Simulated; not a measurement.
## The gap of LaGaO3 (R-3c): a ladder of methods and an error budget

The study climbs from cheap functionals to G0W0 on LaGaO3 (R-3c) and then asks what each convergence step is worth.

Main program and level: unnamed code; density functionals, hybrids, G0W0, plane waves, PAW.

## (1) Set-up

The structure is trigonal, space group R-3c (No. 167). Conventional cell: a = 5.543 Å, b = 5.543 Å, c = 13.433 Å, α = 90.00°, β = 90.00°, γ = 120.00°. Nearest to La lie 12 O at 2.47 to 3.08 Å. Nearest to Ga lie 6 O at 1.98 Å. Nearest to O lie 2 Ga at 1.98 Å and 4 La at 2.47 to 3.08 Å. Farther neighbours and most contacts between anions are not listed.

The cell and positions come from the Crystallography Open Database and are kept as given unless a step says otherwise. Spin-orbit coupling is left out unless a step names it.

## (2) r2SCAN bands

Levels along a band path, at the cheap level, show where the edges lie and whether the meshes to come will hold them.

This step: DFT, r2SCAN, plane waves, PAW; PAW set soft_1.

Contents of input.yaml:

```yaml
crystal:
  lattice:
    - [2.77145, 1.6000974035, 4.4776]
    - [-2.77145, 1.6000974035, 4.4776]
    - [0.0, -3.2001948071, 4.4776]
  atoms:
    - { symbol: La, position: [0.25, 0.25, 0.25] }
    - { symbol: La, position: [0.75, 0.75, 0.75] }
    - { symbol: Ga, position: [0.0, 0.0, 0.0] }
    - { symbol: Ga, position: [0.5, 0.5, 0.5] }
    - { symbol: O, position: [0.8048, 0.6952, 0.25] }
    - { symbol: O, position: [0.25, 0.8048, 0.6952] }
    - { symbol: O, position: [0.6952, 0.25, 0.8048] }
    - { symbol: O, position: [0.1952, 0.3048, 0.75] }
    - { symbol: O, position: [0.75, 0.1952, 0.3048] }
    - { symbol: O, position: [0.3048, 0.75, 0.1952] }
kpoints:
  mp_grid: { grid: [6, 6, 6] }
  band_path:
    path:
      - [[0.0, 0.0, 0.0], [0.5, 0.5, 0.5], [0.74819777, 0.25180223, 0.5]]
      - [[0.5, -0.25180223, 0.25180223], [0.5, 0.0, 0.0], [0.0, 0.0, 0.0], [0.37590111, -0.37590111, 0.0]]
      - [[0.62409889, 0.0, 0.37590111], [0.5, 0.0, 0.5], [0.0, 0.0, 0.0]]
    npoints: 10
hamiltonian:
  xc: r2scan
  pseudopotentials: { kind: paw, paw: { folder: soft_1 } }
scf:
  occupations: { method: fermi_dirac, width: 0.02 }
  n_extra_bands: 7
output:
  eigenvalues: true
  write_density: true
  write_potential: true
  elf: true
  volumetric_format: npy
```

Started as:

```
dft run input.yaml --threads 4 --pin off --max-ram 138240MiB --backend cuda --events-out ev --progress --plain --runs-dir out --devices 1 --max-vram 26GiB
```

Numbers of over 12 decimals in the logs are rounded to 6 here.

The program printed:

```text
scf.n_extra_bands = 7 over 42 filled bands (N_el = 84.0): the run solves 49 bands
GPUs: using 1 of 1 available (devices: 1).
Engine: dft, x86_64-unknown-linux-gnu
Pseudopotentials: kind: paw
Pseudopotential: La, paw, valence charge 11, recommended cutoff 500 eV (meta_gga), soft_1/La.paw
Pseudopotential: Ga, paw, valence charge 13, recommended cutoff 500 eV (meta_gga), soft_1/Ga.paw
Pseudopotential: O, paw, valence charge 6, recommended cutoff 500 eV (meta_gga), soft_1/O.paw
Functional definition: r2SCAN
  parameter k0 = 0.174
  parameter k1 = 0.065
  parameter a1 = 4.9479
  exchange = r2scan_x(k0 = k0, k1 = k1, a1 = a1)
  correlation = r2scan_c
device memory: the entry about to start is reckoned to put 3.8 GiB on a device that reports 73.8 GiB free (of which the cap on the GPU budget leaves the run 26.0 GiB)
GPU FFT provider: cuFFT
GPU libraries: cuBLAS 13.8.2, cuFFT 12.4.0, cuSOLVER 12.3.4
Crystal: 10 atoms, lattice volume = 119.138 Å³
Basis set: ecut = 500 eV, 3035 PW (Γ), exchange–correlation on 180×180×180 points (64 copies of the dense FFT grid, shifted against one another)
Bands: 49, of which v1, the nominal top of the filled ones, is band 42 counted from 1 (41 counted from 0)
Symmetry: 12 space group operations
Space group: R-3c (ITA 167), of the structure as read, at distance tolerance 4.9e-5 Å
k-points: 32 of 216
Non-local potential: La, projectors of the file, l = 0: 3, l = 1: 2, l = 2: 2, l = 3: 3
Non-local potential: Ga, projectors of the file, l = 0: 2, l = 1: 2, l = 2: 3, l = 3: 1
Non-local potential: O, projectors of the file, l = 0: 2, l = 1: 2, l = 2: 1
PAW form: soft (Blöchl's): semilocal exchange-correlation on the pseudo side does not see the compensation charge
PAW frozen core: La, regenerated for the run's functional (the file was generated under x = pbe(κ = 0.804, μ = 0.219515), c = pbe(β = 0.066725))
PAW frozen core: Ga, regenerated for the run's functional (the file was generated under x = pbe(κ = 0.804, μ = 0.219515), c = pbe(β = 0.066725))
PAW frozen core: O, regenerated for the run's functional (the file was generated under x = pbe(κ = 0.804, μ = 0.219515), c = pbe(β = 0.066725))
PAW one-centre angular grid: La, 974 points (default); XC on 160 Gauss nodes
PAW one-centre angular grid: Ga, 590 points (default); XC on 160 Gauss nodes
PAW one-centre angular grid: O, 302 points (default); XC on 160 Gauss nodes
Initial density: superposition of atomic densities (chi_scale 0.1, normalization cell, long waves kept (reshape's long-wave potential 0.00 eV rms))
Initial wavefunctions: pseudopotential atomic-orbital guess
GPU buffer pool allocated for 91125 grid points (all kernels)
GPU transforms: local potential and band sums: pruned to the plane-wave sphere, on 45×45×45
Functional: x = r2scan, c = r2scan; τ floored in thin density (d = 2e-4 eV/Å³)
SCF iter   1: F=—  HF=-23535.242332 eV  |F-HF|=—  |Δ(HF+E_count)|=         —  Δρ=7.99e-2  dr2=3.48e0  dr2_τ=3.16e-1  ethr=3.10e-3  ⟨swp⟩=5.2  Hψ=6084  notcnv=0
preconditioner: auto → Resta (q_TF=auto, 2.574 Å⁻¹)  ε∞=6.2  [insulator: Δε(μ)=4.012 eV  Ē_g=13.355 eV  σ=0.020 eV  W_gap=1.00  n_scr=26 (ndim 8)  ℏωp=30.4 eV  f_vac=0.000  D(μ)=0.00/eV (n_scr^D=0)  ε∞_Penn≈6.2]
SCF iter   2: F=—  HF=-23535.734377 eV  |F-HF|=—  |Δ(HF+E_count)|=   4.92e-1  Δρ=4.30e-2  dr2=1.17e0  dr2_τ=2.68e-2  ethr=3.10e-3  ⟨swp⟩=3.2  Hψ=3053  notcnv=0
SCF iter   3: F=—  HF=-23535.890607 eV  |F-HF|=—  |Δ(HF+E_count)|=   1.56e-1  Δρ=1.48e-2  dr2=1.60e-1  dr2_τ=2.32e-2  ethr=1.39e-3  ⟨swp⟩=4.9  Hψ=7235  notcnv=0
SCF iter   4: F=—  HF=-23535.810245 eV  |F-HF|=—  |Δ(HF+E_count)|=   8.04e-2  Δρ=3.41e-3  dr2=8.79e-3  dr2_τ=6.22e-4  ethr=1.90e-4  ⟨swp⟩=4.4  Hψ=3338  notcnv=0  defer=2
SCF iter   5: F=—  HF=-23535.814641 eV  |F-HF|=—  |Δ(HF+E_count)|=   4.40e-3  Δρ=1.19e-3  dr2=1.52e-3  dr2_τ=1.26e-4  ethr=1.05e-5  ⟨swp⟩=4.6  Hψ=3670  notcnv=0
SCF iter   6: F=—  HF=-23535.814379 eV  |F-HF|=—  |Δ(HF+E_count)|=   2.63e-4  Δρ=4.44e-4  dr2=1.52e-4  dr2_τ=2.03e-5  ethr=1.81e-6  ⟨swp⟩=2.8  Hψ=3144  notcnv=0
SCF iter   7: F=—  HF=-23535.814322 eV  |F-HF|=—  |Δ(HF+E_count)|=   5.62e-5  Δρ=9.61e-5  dr2=7.56e-6  dr2_τ=5.86e-7  ethr=1.81e-7  ⟨swp⟩=2.0  Hψ=2842  notcnv=0
SCF iter   8: F=—  HF=-23535.814502 eV  |F-HF|=—  |Δ(HF+E_count)|=   1.80e-4  Δρ=2.93e-5  dr2=1.16e-6  dr2_τ=5.31e-8  ethr=9.00e-9  ⟨swp⟩=2.0  Hψ=2912  notcnv=0
SCF iter   9: F=-23535.814502 eV  HF=-23535.814502 eV  |F-HF|=2.02e-9  |Δ(HF+E_count)|=   1.23e-7  Δρ=5.07e-6  dr2=1.78e-8  dr2_τ=1.84e-9  ethr=1.19e-10  ⟨swp⟩=7.2  Hψ=6607  notcnv=0
SCF 1 converged in 9 iterations: F = -23535.814502 eV  dr2 = 1.78e-8
[...]
device memory: the entry about to start is reckoned to put 6.6 GiB on a device that reports 74.4 GiB free (of which the cap on the GPU budget leaves the run 26.0 GiB)
NSCF: frozen V_eff on 73 k-points, pencils in batches of 32, up to order 216
SCF converged after 9 iterations
Free energy (F): -23535.814502 eV
Harris-Foulkes:  -23535.814502 eV  (|F-HF|=2.02e-9)
Internal energy: -23535.814502 eV  (E = F + TS)
E sigma→0 (E₀):  -23535.814502 eV
Fermi energy:    12.952748 eV
--- Per-component energies (eV) ---
  E_band       = 62.116702
  E_kinetic    = 1618.679902
  E_local      = -4877.944775  (includes V_loc(G=0)·N_el)
  E_nonlocal   = 315.069888
  E_hartree    = 2646.576456
  E_xc         = -814.093991
  E_vxc        = -1046.631931  (∫ρ·V_xc dr)
  E_paw        = -15902.317973  (= ΣΔE_a)
  E_vpaw       = -1300.537568  (= ΣTr[D̂ρ^β])
  E_aug_tail   = 0.001675  (compensation charges beyond the density's cutoff)
  E_vtau       = 60.323951  (kinetic-family band-sum trace: ∫τ·v_τ [+ j·A + Jᵃ·Aᵃ] dr)
  E_ewald      = -6520.424351
  E_core_change = -1.361331  (= ΣΔE_core)
  E_smearing   = -0.000000  (= −TS)
  E_closure    = -0.000000  (closes the sum)
  Σ components = -23535.814502   (vs F -23535.814502, Δ=0.00e0)
--- Band table (eV; the first three rows and the last of 32) ---
  k-point 0: bands = [... 38 lower, 10.4489, 10.5682, 10.5682, 10.5936, 15.1162, 15.4769, 15.4769, 15.9033, ... 3 higher]
  k-point 1: bands = [... 38 lower, 10.3929, 10.4505, 10.5163, 10.5710, 15.5053, 15.5718, 15.6027, 15.8833, ... 3 higher]
  k-point 2: bands = [... 38 lower, 10.3365, 10.3658, 10.5685, 10.5751, 15.7500, 15.7670, 15.8591, 15.8618, ... 3 higher]
  k-point 31: bands = [... 38 lower, 10.2096, 10.2096, 10.2096, 10.2096, 15.9056, 15.9056, 15.9056, 15.9056, ... 3 higher]
```

Elapsed: 11 s, on 1 × NVIDIA H100 80GB HBM3 (shared by 3 runs) with 4 threads of AMD EPYC 7R13 (Zen 3), shared host; peak memory 1.3 GiB; 6.1 s of CPU time.

Numbers from this step:

```
filled bands         : 42
gap                  : 4.376 eV
valence top at       : k = (0.338, -0.338, 0.000)
conduction bottom at : Γ
least direct gap     : 4.523 eV
```

The gap is indirect, with the least direct gap 0.15 eV higher.

Electronic bands along the path, in eV, zero at the top of the highest nominally filled band:

```tsv
point	band 39	band 40	band 41	band 42	band 43	band 44	band 45	band 46
Γ	-0.29	-0.17	-0.17	-0.15	4.38	4.74	4.74	5.16
halfway	-0.58	-0.57	-0.37	-0.37	4.97	4.97	5.17	5.17
T	-0.53	-0.53	-0.53	-0.53	5.17	5.17	5.17	5.17
halfway	-0.84	-0.84	-0.39	-0.39	5.11	5.11	5.17	5.17
H2	-0.66	-0.66	-0.43	-0.43	5.10	5.10	5.17	5.17
jump to H0	-0.66	-0.66	-0.43	-0.43	5.10	5.10	5.17	5.17
halfway	-0.83	-0.83	-0.18	-0.18	5.09	5.09	5.13	5.13
L	-0.41	-0.41	-0.15	-0.15	5.07	5.07	5.11	5.11
halfway	-0.41	-0.33	-0.20	-0.17	4.94	4.95	5.08	5.13
Γ	-0.29	-0.17	-0.17	-0.15	4.38	4.74	4.74	5.16
halfway	-0.59	-0.43	-0.36	-0.09	5.00	5.01	5.14	5.16
S0	-0.84	-0.78	-0.67	0.00	5.07	5.09	5.13	5.22
jump to S2	-0.84	-0.78	-0.67	0.00	5.07	5.09	5.13	5.22
halfway	-0.84	-0.83	-0.36	-0.01	5.07	5.09	5.11	5.24
F	-0.86	-0.80	-0.23	-0.01	5.07	5.08	5.10	5.23
halfway	-0.50	-0.49	-0.27	-0.13	4.98	5.04	5.12	5.13
Γ	-0.29	-0.17	-0.17	-0.15	4.38	4.74	4.74	5.16
```

Valence density in the ac plane of the conventional cell at fractional y = 0.000, with atoms of La and Ga and O within 0.2 Å of it. It is the smooth field of the valence electrons, not physical close to the nuclei.

Ten steps, logarithmic in the rise over the least value, from '_' (0 e/Å³) to '@' (26 e/Å³), each cell a mean:
```
%%++..____________..::::..--##
........________..::====--....
________________..::----::..__
..__________________......__..
----::__..::----::______..::--
====--..::++****==..____::====
====--..::==**++--..____::--==
--::..____..::::..______..::--
__________________....::..____
______..________..::====::..__
--::....________..::----::::--
@@**::______________......==%%
%%++::::::..____________..--##
....::--==--..________........
____..--==--..________________
....__......________________..
----::______..::--::..__..::--
====--..____--++##**--..::--==
====--..____::++**++--..::--==
--::..________..::..______::--
____....::..__________________
____::--==--..________....____
--::::--==--..__________....--
@@**::......____________..==%%
```
Columns run along a (5.5 Å), rows up along c (13.4 Å), edges of the conventional cell, whose origin can differ from the input's. Atoms in or near the plane, at fractional coordinates: La at (0.00, 0.25), La at (0.00, 0.75), Ga at (0.00, 0.00), Ga at (0.00, 0.50), O at (0.55, 0.25), O at (0.45, 0.75).

ELF in the ac plane of the conventional cell at fractional y = 0.000, with atoms of La and Ga and O within 0.2 Å of it. It is the smooth field of the valence electrons, not physical close to the nuclei.

Values, 24 rows by 15 columns, each cell a mean:
```
0.05 0.10 0.14 0.15 0.11 0.06 0.03 0.04 0.17 0.43 0.55 0.51 0.30 0.15 0.06
0.12 0.14 0.23 0.37 0.33 0.13 0.04 0.06 0.31 0.70 0.81 0.79 0.66 0.31 0.13
0.06 0.09 0.21 0.34 0.29 0.11 0.04 0.05 0.24 0.62 0.79 0.80 0.68 0.33 0.08
0.29 0.21 0.11 0.09 0.08 0.12 0.17 0.16 0.11 0.21 0.41 0.44 0.28 0.20 0.27
0.74 0.74 0.49 0.13 0.27 0.59 0.70 0.68 0.52 0.23 0.07 0.09 0.39 0.72 0.77
0.22 0.58 0.74 0.30 0.53 0.79 0.59 0.63 0.79 0.56 0.12 0.20 0.75 0.80 0.37
0.40 0.67 0.71 0.26 0.48 0.78 0.69 0.72 0.76 0.49 0.10 0.17 0.70 0.82 0.52
0.72 0.63 0.34 0.08 0.18 0.43 0.56 0.54 0.35 0.15 0.11 0.12 0.26 0.56 0.70
0.14 0.11 0.10 0.15 0.12 0.08 0.08 0.08 0.11 0.34 0.58 0.61 0.42 0.18 0.13
0.08 0.12 0.25 0.39 0.34 0.13 0.04 0.06 0.28 0.68 0.82 0.81 0.72 0.37 0.11
0.11 0.14 0.20 0.30 0.26 0.11 0.04 0.06 0.28 0.66 0.78 0.75 0.58 0.25 0.13
0.02 0.07 0.14 0.12 0.11 0.08 0.05 0.03 0.11 0.29 0.37 0.34 0.21 0.12 0.03
0.04 0.10 0.22 0.43 0.55 0.51 0.29 0.07 0.03 0.05 0.09 0.14 0.14 0.13 0.06
0.12 0.19 0.52 0.76 0.80 0.78 0.50 0.13 0.04 0.07 0.24 0.38 0.30 0.17 0.12
0.06 0.18 0.55 0.78 0.81 0.73 0.41 0.09 0.04 0.06 0.21 0.35 0.28 0.14 0.07
0.29 0.22 0.21 0.38 0.46 0.31 0.13 0.13 0.17 0.14 0.09 0.09 0.09 0.16 0.27
0.75 0.77 0.57 0.19 0.06 0.13 0.39 0.63 0.70 0.66 0.44 0.12 0.30 0.67 0.76
0.23 0.64 0.84 0.46 0.07 0.34 0.74 0.74 0.54 0.73 0.73 0.27 0.58 0.73 0.34
0.41 0.72 0.82 0.39 0.06 0.29 0.68 0.77 0.66 0.76 0.69 0.23 0.52 0.75 0.50
0.72 0.65 0.40 0.15 0.12 0.11 0.25 0.47 0.57 0.51 0.29 0.08 0.19 0.53 0.70
0.14 0.14 0.29 0.55 0.62 0.46 0.19 0.08 0.08 0.08 0.09 0.15 0.12 0.09 0.13
0.08 0.21 0.60 0.79 0.82 0.78 0.47 0.11 0.04 0.07 0.25 0.40 0.32 0.16 0.09
0.11 0.17 0.43 0.71 0.78 0.75 0.47 0.12 0.04 0.06 0.20 0.31 0.25 0.16 0.12
0.06 0.08 0.17 0.29 0.37 0.34 0.19 0.05 0.03 0.06 0.09 0.12 0.13 0.12 0.03
```
Columns run along a (5.5 Å), rows up along c (13.4 Å), edges of the conventional cell, whose origin can differ from the input's. Atoms in or near the plane, at fractional coordinates: La at (0.00, 0.25), La at (0.00, 0.75), Ga at (0.00, 0.00), Ga at (0.00, 0.50), O at (0.55, 0.25), O at (0.45, 0.75).

## (3) r2SCAN+SOC

The many-body steps leave out spin-orbit coupling, so its effect is taken from a two-component run, with twice the bands.

This step: DFT, r2SCAN with spin-orbit coupling, plane waves, PAW; PAW set soft_1.

input.yaml, the sections that differ from step 2:

```yaml
kpoints:
  mp_grid: { grid: [6, 6, 6] }
  band_path:
    path:
      - [0.0, 0.0, 0.0]
      - [0.5, 0.5, 0.5]
      - [0.74819777, 0.25180223, 0.5]
      - [0.5, -0.25180223, 0.25180223]
      - [0.5, 0.0, 0.0]
      - [0.37590111, -0.37590111, 0.0]
      - [0.62409889, 0.0, 0.37590111]
      - [0.5, 0.0, 0.5]
      - [0.338310999, -0.338310999, 0.0]
    npoints: 1
hamiltonian:
  xc: r2scan
  pseudopotentials: { kind: paw_fr, paw: { folder: soft_1 } }
scf:
  occupations: { method: fixed }
  n_extra_bands: 14
magnetization:
  noncollinear: true
  spin_orbit: true
# crystal, output: as in step 2
```

The program printed:

```text
[...]
GPUs: using 1 of 1 available (devices: 1).
[...]
non-collinear run that drives no moment, with spin-orbit: no starting moment large enough to seed its density (crystal.atoms[].spin), no starting occupations that ask for one, no magnetisation constraint and no magnetic field, so the semilocal B_xc is pinned to zero
[...]
GPU FFT provider: cuFFT
[...]
k-point 0: bands = [... 80 lower, 10.5545, 10.5545, 10.5951, 10.5951, 15.1019, 15.1019, 15.4540, 15.4540, ... 10 higher]
  k-point 1: bands = [... 80 lower, 10.4967, 10.4967, 10.5715, 10.5715, 15.4912, 15.4912, 15.5562, 15.5562, ... 10 higher]
  k-point 2: bands = [... 80 lower, 10.5406, 10.5406, 10.5785, 10.5785, 15.7076, 15.7076, 15.7355, 15.7355, ... 10 higher]
  k-point 31: bands = [... 80 lower, 10.2220, 10.2220, 10.2220, 10.2220, 15.8416, 15.8416, 15.8416, 15.8416, ... 10 higher]
[key lines of the parts left out:]
SCF converged after 9 iterations
Magnetization: |M| = 0.0000 μB,  M = (+0.0000, +0.0000, +0.0000) μB
Free energy (F): -23502.618670 eV
Fermi energy:    10.724890 eV
```

It took 16 s on 1 × NVIDIA H100 80GB HBM3 (shared by 3 runs) with 4 threads; peak memory 1.7 GiB.

This step gave:

```yaml
gap: 4.377 eV
valence_top_at: k = (0.338, -0.338, 0.000)
conduction_bottom_at: Γ
least_direct_gap: 4.507 eV
```

The gap is that of r2SCAN.

## (4) HSE06

HSE06 mixes in a quarter of exact exchange at short range. Exchange couples all pairs of k points, which makes a full band path dear, so levels are read on the mesh and at chosen points.

This step: DFT, HSE06, plane waves, PAW; PAW set soft_1.

input.yaml, as its differences from that of step 3:

```diff
@@ -17,3 +17,3 @@
 kpoints:
-  mp_grid: { grid: [6, 6, 6] }
+  mp_grid: { grid: [4, 4, 4] }
   band_path:
@@ -31,10 +31,7 @@
 hamiltonian:
-  xc: r2scan
-  pseudopotentials: { kind: paw_fr, paw: { folder: soft_1 } }
+  xc: hse06
+  pseudopotentials: { kind: paw, paw: { folder: soft_1 } }
 scf:
   occupations: { method: fixed }
-  n_extra_bands: 14
-magnetization:
-  noncollinear: true
-  spin_orbit: true
+  n_extra_bands: 7
 output:
```

The program printed:

```text
[...]
GPUs: using 1 of 1 available (devices: 1).
[...]
davidson cushion auto → on  (no smearing: the cushion is to keep the highest requested band from converging to the state above it; pin scf.eigensolver.cushion to override)
[...]
GPU FFT provider: cuFFT
GPU libraries: cuBLAS 13.8.2, cuFFT 12.4.0, cuSOLVER 12.3.4
Crystal: 10 atoms, lattice volume = 119.138 Å³
Basis set: ecut = 420 eV, 2319 PW (Γ)
[...]
Fermi energy:    9.984371 eV
[...]
--- Band table (eV; the first three rows and the last of 13) ---
  k-point 0: bands = [... 38 lower, 9.7023, 9.8437, 9.8437, 9.8589, 15.3862, 15.8122, 15.8122, 16.5007, ... 3 higher]
  k-point 1: bands = [... 38 lower, 9.5847, 9.6662, 9.7920, 9.8241, 16.1869, 16.2799, 16.3740, 17.1340, ... 3 higher]
  k-point 2: bands = [... 38 lower, 9.5873, 9.5873, 9.8431, 9.8431, 17.0150, 17.0150, 17.0729, 17.0729, ... 3 higher]
  k-point 12: bands = [... 38 lower, 9.4522, 9.4522, 9.4522, 9.4522, 17.1454, 17.1454, 17.1454, 17.1454, ... 3 higher]
[key lines of the parts left out:]
Free energy (F): -23492.275222 eV
```

The job ended after 36 s (1 × NVIDIA H100 80GB HBM3 (shared by 3 runs) with 4 threads; peak memory 1.5 GiB; 83 s of CPU time).

This step gave:

```
gap                  : 5.390 eV
valence top at       : k = (0.338, -0.338, 0.000)
conduction bottom at : Γ
least direct gap     : 5.527 eV
```

The gap stands +1.01 eV against r2SCAN.

## (5) HSE06+SOC

This step: DFT, HSE06 with spin-orbit coupling, plane waves, PAW; PAW set soft_1.

input.yaml, as its differences from that of step 4:

```diff
@@ -32,6 +32,9 @@
   xc: hse06
-  pseudopotentials: { kind: paw, paw: { folder: soft_1 } }
+  pseudopotentials: { kind: paw_fr, paw: { folder: soft_1 } }
 scf:
   occupations: { method: fixed }
-  n_extra_bands: 7
+  n_extra_bands: 14
+magnetization:
+  noncollinear: true
+  spin_orbit: true
 output:
```

The program printed:

```text
[...]
GPUs: using 1 of 1 available (devices: 1).
[...]
GPU FFT provider: cuFFT
GPU libraries: cuBLAS 13.8.2, cuFFT 12.4.0, cuSOLVER 12.3.4
Crystal: 10 atoms, lattice volume = 119.138 Å³
Basis set: ecut = 420 eV, 2319 PW (Γ)
Bands: 98, of which v1, the nominal top of the filled ones, is band 84 counted from 1 (83 counted from 0)
Symmetry: 12 space group operations + 12 with time reversal
[...]
--- Band table (eV; the first three rows and the last of 13) ---
  k-point 0: bands = [... 80 lower, 9.8311, 9.8311, 9.8645, 9.8645, 15.3702, 15.3702, 15.7898, 15.7898, ... 10 higher]
  k-point 1: bands = [... 80 lower, 9.7639, 9.7639, 9.8315, 9.8315, 16.1739, 16.1739, 16.2656, 16.2656, ... 10 higher]
  k-point 2: bands = [... 80 lower, 9.8323, 9.8323, 9.8323, 9.8323, 16.9893, 16.9893, 16.9893, 16.9893, ... 10 higher]
  k-point 12: bands = [... 80 lower, 9.4703, 9.4703, 9.4703, 9.4703, 17.1190, 17.1190, 17.1190, 17.1190, ... 10 higher]
[key lines of the parts left out:]
Magnetization: |M| = 0.0000 μB,  M = (+0.0000, +0.0000, +0.0000) μB
Free energy (F): -23488.031691 eV
Fermi energy:    9.969564 eV
```

Run time: 3.1 min. Hardware: 1 × NVIDIA H100 80GB HBM3 (shared by 3 runs) with 4 threads; peak memory 3.5 GiB.

This step gave:

```
gap                  : 5.388 eV
valence top at       : k = (0.338, -0.338, 0.000)
conduction bottom at : Γ
least direct gap     : 5.506 eV
```

The gap is that of HSE06.

[end of part 1 of 3]

[Paths, hosts, dates, memory and timing lines, banners, echoed tables and standing remarks are left out of the program output.]

[Logs are printed without paths, hosts, clocks, repeated set-up lines and the standing remarks that a program may print on its own settings, such as how far it seeks lower states.]

[Runs of the session that timed out or met a known fault of the program may be left out.]

[Cells called generated may have been cut or substituted from an entry of the Crystallography Open Database or the Materials Project.]

[Hosts, paths, dates, database ids (printed as entryN), source tags and the programs' standing remarks are cut or masked in the printed files.]
